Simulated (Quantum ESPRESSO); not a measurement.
```xyz
10
Lattice="3.080 -5.338 0.000 3.080 5.338 0.000 -2.048 0.000 6.623" Properties=species:S:1:pos:R:3 pbc="T T T" subject="Collinear magnetic orders of NiPSe3 with Quantum ESPRESSO" method="LDA; plane waves with GBRV 1.5 LDA potentials, no spin-orbit coupling, projections on orthogonalised atomic orbitals (and 2 further levels or steps)" program="Quantum ESPRESSO 7.5" settings_of_one_run="GBRV 1.5 LDA, cutoff 544.23 eV, 4×4×4 k-mesh, 59 bands, fermi-dirac occupations, smearing width 0.05 eV, collinear spin, SCF threshold 2.00e-8, starting moments 2 -2 0 0 0 0 0 0 0 0 μB" cost="4 runs, 9.8 min in all on 4 MPI ranks of Arm Neoverse V2, shared host (the runs of this entry)" notes="This is the lowest of 2 collinear or spinless starts, no proof of the ground state." lowest_state_found="antiferromagnetic (from antiferro +-)" largest_site_moment="0.546 μB" state_without_moments="4.56 meV a seeded atom higher"
Ni    3.080    1.779    0.000
Ni    3.080   -1.779    0.000
P     4.112    0.000    5.502
P     0.001    0.000    1.121
Se    0.160    0.000    5.092
Se    3.953    0.000    1.531
Se    3.006   -1.913    5.093
Se    3.006    1.913    5.093
Se    1.106    1.913    1.530
Se    1.106   -1.913    1.530
```

[Logs and program files are shortened in this print: banners, set-up blocks, solver, clock and traceback lines can be left out without a mark of their own.]

[Logs are printed without paths, hosts, clocks, repeated set-up lines and the standing remarks that a program may print on its own settings, such as how far it seeks lower states.]

[Hosts, paths, dates, database ids (printed as entryN), source tags and the programs' standing remarks are cut or masked in the printed files.]

[Where a cell is said to come from a database of computed structures, the database is the Materials Project.]
